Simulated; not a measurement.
# NaFeN (P6_3mc): the dielectric response by several routes

How strongly does NaFeN (P6_3mc) screen? Routes: perturbation theory, a sum over states and the RPA step of G0W0.

Program: an electronic-structure code. Level of theory: linear response on PBE, plane waves, PAW. Results are calculated unless marked as measured.

Most raw output is cut from this account.

In doubt: one-shot GW on d or f shells is unsure (step 4), so the values of those runs are not to be relied on.

**1. Set-up**

Symmetry: P6_3mc, No. 186, hexagonal system. The conventional cell has a = 2.979 Å, b = 2.979 Å, c = 9.678 Å, α = 90.00°, β = 90.00°, γ = 120.00°. Na has 4 N at 2.55 to 2.95 Å and 3 Fe at 2.91 Å and 6 Na at 2.98 Å nearest. Nearest to Fe lie 3 N at 1.78 Å. N has 3 Fe at 1.78 Å and 4 Na at 2.55 to 2.95 Å nearest. Farther neighbours and most contacts between anions are not listed.

The cell and positions are those that the Materials Project relaxed with its own functionals (PBE, PBE+U or r2SCAN), kept fixed.

**2. Response to a homogeneous field**

ε∞ sets how strongly the crystal screens. Perturbation theory gives it with local fields and without a sum over empty bands.

This step: dielectric response by perturbation theory, PBE, plane waves, PAW; PAW set soft_1.

Input file input.yaml:

```yaml
crystal:
  lattice:
    - [2.9791986867, 0.0, 0.0]
    - [-1.4895993434, 2.5800617456, 0.0]
    - [0.0, 0.0, 9.67759076]
  atoms:
    - { symbol: Na, position: [0.66666667, 0.33333333, 0.76069016] }
    - { symbol: Na, position: [0.33333333, 0.66666667, 0.26069016] }
    - { symbol: Fe, position: [0.0, 0.0, 0.51816637] }
    - { symbol: Fe, position: [0.0, 0.0, 0.01816637] }
    - { symbol: "N", position: [0.33333333, 0.66666667, 0.56578347] }
    - { symbol: "N", position: [0.66666667, 0.33333333, 0.06578347] }
kpoints:
  mp_grid: { grid: [9, 9, 2] }
hamiltonian:
  xc: pbe
  pseudopotentials: { kind: paw, paw: { folder: soft_1 } }
scf:
  occupations: { method: fixed }
dielectric: {}
```

The run is started by

```
dft run input.yaml --threads 3 --pin off --max-ram 92160MiB --backend cuda --events-out ev --progress --plain --runs-dir out --devices 1 --max-vram 13GiB
```

It took 54 s on 1 × NVIDIA H100 80GB HBM3 (shared by 6 runs) with 3 threads of AMD EPYC 7R13 (Zen 3), shared host; peak memory 1.5 GiB.

This step gave:

```
stated error of ε∞ : 0.13
```

One over ε∞ averages 0.07, well under the quarter of exact exchange in PBE0, which by this rule of thumb may open the gap too far.

High-frequency dielectric tensor:

```
32.17  0.00  0.00
 0.00 32.17  0.00
 0.00  0.00  6.27
```

Born effective charge (e), principal values of the symmetric part by kind of site:

```
atom  atoms with these values    low  middle   high   mean
 Na1                        2   0.90    0.90   1.45   1.08
 Fe3                        2  -5.98   -5.98  -1.71  -4.56
  N5                        2   0.26    5.09   5.09   3.48
```

In full for Fe3:

```
-5.98  0.00  0.00
 0.00 -5.98  0.00
 0.00  0.00 -1.71
```

**3. Independent-particle spectrum**

The independent-particle spectrum shows where the oscillator strength lies, before excitons and local fields.

This step: independent-particle optics on PBE, plane waves, PAW; PAW set soft_1.

Edit input.yaml of step 2 so:

```diff
@@ -13,3 +13,3 @@
 kpoints:
-  mp_grid: { grid: [9, 9, 2] }
+  mp_grid: { grid: [12, 12, 4] }
 hamiltonian:
@@ -19,2 +19,4 @@
   occupations: { method: fixed }
-dielectric: {}
+  n_extra_bands: 50
+output:
+  optics: { e_range: [0, 25], de: 0.1, sigma: 0.2 }
```

Elapsed: 81 s, on 1 × NVIDIA H100 80GB HBM3 (shared by 6 runs) with 3 threads; peak memory 2 GiB; 3.6 min of CPU time.

This step gave:

| Quantity | Value |
| --- | --- |
| ε∞ without local fields (xx, yy, zz) | 33.36, 33.36, 7.752 |
| electrons in the f-sum (xx, yy, zz) | 28.01, 28.01, 26.91 |
| bands in the explicit sum (the static value is completed to all bands) | 80 |

The sum gives ε∞ = 33.36 and 7.75 without local fields.

The ε₂ has structure finer than the step of the table below, so its rows give means over 0.5 eV, whole bins alone (the curve runs from 0 to 25 eV). Peaks (eV: height): xx=yy 1.50: 60.2; zz 2.40: 8.46, 4.10: 17.9, 7.20: 5.95.

Independent particles, no local fields, Gaussian width 0.2 eV. The ε₂ by photon energy; means over each step:

```
photon energy (eV)  xx=yy      zz
               0.5   2.10  0.0851
               1.0   19.1   0.521
               1.5   53.9    1.83
               2.0   40.7    3.13
               2.5   24.6    7.08
               3.0   11.1    4.47
               3.5   5.74    6.35
               4.0   5.14    15.5
               4.5   3.41    6.67
               5.0   2.79    1.90
               5.5   2.79   0.839
               6.0   4.30    1.01
               6.5   2.78    2.17
               7.0   3.34    4.87
               7.5   3.95    5.20
               8.0   2.53    3.61
               8.5   1.33    2.05
               9.0   1.17    2.59
               9.5  0.741    2.10
              10.0  0.614    1.26
              10.5   1.09    1.17
              11.0   1.34    1.23
              11.5   1.52    1.50
              12.0   1.49    1.45
              12.5   1.08    1.27
              13.0   1.03    1.62
              13.5  0.794   0.938
              14.0  0.816   0.882
              14.5   1.02   0.861
              15.0   1.35   0.974
              15.5   1.59    1.69
              16.0   1.24    1.61
              16.5   1.18    1.42
              17.0   1.12    1.23
              17.5  0.887    1.12
              18.0  0.619    1.09
              18.5  0.487   0.760
              19.0  0.517   0.610
              19.5  0.652   0.686
              20.0  0.566   0.801
              20.5  0.623   0.850
              21.0  0.656   0.910
              21.5  0.440   0.766
              22.0  0.356   0.582
              22.5  0.365   0.497
              23.0  0.438   0.535
              23.5  0.449   0.471
              24.0  0.375   0.374
              24.5  0.359   0.396
```

The loss function has structure finer than the step of the table below, so its rows give means over 1 eV, whole bins alone (the curve runs from 0 to 25 eV). Peaks (eV: height): xx=yy 9.9: 1.92, 13.4: 1.10, 18.3: 1.71, 19.8: 1.17, 21.4: 1.48; zz 5.4: 1.17, 8.5: 0.547, 10.1: 0.859, 12.3: 0.672, 13.4: 0.983, 18.6: 1.30, 22.0: 1.27.

Independent particles, no local fields, Gaussian width 0.2 eV. Loss function against photon energy; means over each step:

```
photon energy (eV)    xx=yy       zz
                 1  0.00616  0.00789
                 2   0.0238   0.0327
                 3   0.0406   0.0725
                 4    0.102   0.0527
                 5    0.246    0.424
                 6    0.268    0.267
                 7    0.298    0.137
                 8    0.239    0.298
                 9    0.550    0.417
                10     1.19    0.710
                11    0.641    0.594
                12    0.708    0.593
                13    0.968    0.648
                14    0.766    0.698
                15    0.539    0.407
                16    0.755    0.536
                17    0.900    0.736
                18     1.52    0.915
                19     1.13     1.03
                20     1.06    0.751
                21     1.20    0.878
                22     1.06     1.19
                23    0.777    0.999
                24    0.800    0.881
```

**4. RPA screening from the G0W0 run**

Now the one-shot GW correction: screening in the RPA, then the self-energy of the levels asked for. This step takes PAW set soft_1 files.

This step: G0W0 on PBE, plane waves, PAW; PAW set soft_1.

Edit input.yaml of step 3 so:

```diff
@@ -13,3 +13,3 @@
 kpoints:
-  mp_grid: { grid: [12, 12, 4] }
+  mp_grid: { grid: [6, 6, 2] }
 hamiltonian:
@@ -19,4 +19,7 @@
   occupations: { method: fixed }
-  n_extra_bands: 50
-output:
-  optics: { e_range: [0, 25], de: 0.1, sigma: 0.2 }
+gw:
+  n_empty_bands: 589
+  ecut_chi: 230.0
+  qp_bands: [v2, c2]
+  qp_kpoints: band_edges
+  screening: { model: contour_deformation }
```

It took 68 s on 1 × NVIDIA H100 80GB HBM3 (shared by 6 runs) with 3 threads; peak memory 2.2 GiB; 2 min of CPU time.

This step gave:

```
bands summed                                 : 619
RPA ε∞ on this mesh (eigenvalues)            : 6.035, 33.30, 33.30
plane waves in the screening matrix          : 611
G0W0 gap on the mesh                         : 0.6212 eV
k of the valence top                         : 0.1667, 0.1667, 0
k of the conduction bottom                   : 0.3333, 0.3333, -0.5
starting gap on the mesh                     : 0.3366 eV
least direct G0W0 gap on the computed points : 0.8925 eV
```

The gap on the mesh goes from 0.34 eV to 0.62 eV, a correction of +0.28 eV. The program marks an edge row as in doubt. Between the two edge states, bare exchange in place of the xc potential would open the gap by 6.34 eV, and correlation takes back 6.06 eV.

Mean over the mesh in bins of 0.25 1/Å. The static inverse dielectric function, diagonal by length of q+G:

```
length of q+G (Å⁻¹)  static inverse dielectric function, diagonal
               0.32                                         0.187
               0.48                                         0.105
               0.79                                         0.200
               1.06                                         0.291
               1.26                                         0.360
               1.50                                         0.441
               1.75                                         0.520
               1.99                                         0.587
               2.24                                         0.650
               2.50                                         0.705
               2.75                                         0.750
               3.00                                         0.787
               3.26                                         0.818
               3.51                                         0.844
               3.75                                         0.864
               4.00                                         0.882
               4.26                                         0.898
               4.51                                         0.910
               4.76                                         0.921
               5.00                                         0.930
               5.26                                         0.939
               5.51                                         0.946
               5.75                                         0.952
               6.00                                         0.958
               6.25                                         0.963
               6.50                                         0.967
               6.75                                         0.971
               7.00                                         0.975
               7.25                                         0.978
               7.50                                         0.981
               7.70                                         0.983
```

**5. The values together**

Times are wall times on 1 × NVIDIA H100 80GB HBM3 (shared by 6 runs) with 3 threads of AMD EPYC 7R13 (Zen 3), shared host, good to a factor of about two.

```
                                          method                            mesh  ε∞, low  middle   high   mean  time
perturbation theory (local fields and xc kernel)  9×9×2 (response on 200 points)     6.27   32.17  32.17  23.53  54 s
               sum over states (no local fields)                         12×12×4     7.75   33.36  33.36  24.83  81 s
           RPA with local fields, on the GW mesh                           6×6×2     6.03   33.30  33.30  24.21  68 s
```

**6. What came out**

```json
{"perturbation theory (local fields and xc kernel)": "6.27, 32.17, 32.17", "sum over states (no local fields)": "7.75, 33.36, 33.36", "RPA with local fields, on the GW mesh": "6.03, 33.30, 33.30"}
```

In words: Mean Born effective charge: Na1 1.08, Fe3 -4.56, N5 3.48 e. The ε₂ (xx=yy) has its highest peak at 1.5 eV. Distinct peaks of the loss function (xx=yy) stand at 9.9, 13.4, 18.3, 19.8 and 21.4 eV; the one at 9.9 eV is strongest. The sum without local fields gives 24.83 in the mean against 23.53 by perturbation theory; local fields lower ε∞ and the xc kernel gives part of it back, though the sum also carries the error of its own mesh. The RPA values on the 6×6×2 mesh average 1.03 times those of perturbation theory (means 24.21 and 23.53, which can hide unlike anisotropies). Without the xc kernel RPA should lie a little lower; it lies higher here. Perturbation theory sums its response on a denser mesh of its own, so the coarser sum of the GW run is the likely cause. PBE usually puts the gap too low, which tends to raise ε∞. Ions are clamped, so the lattice part of the static constant is not in these numbers.

[Paths, hosts, dates, memory and timing lines, banners, echoed tables and standing remarks are left out of the program output.]

[Logs are printed without paths, hosts, clocks, repeated set-up lines and the standing remarks that a program may print on its own settings, such as how far it seeks lower states.]

[Runs of the session that timed out or met a known fault of the program may be left out.]

[Cells called generated may have been cut or substituted from an entry of the Crystallography Open Database or the Materials Project.]

[Hosts, paths, dates, database ids (printed as entryN), source tags and the programs' standing remarks are cut or masked in the printed files.]
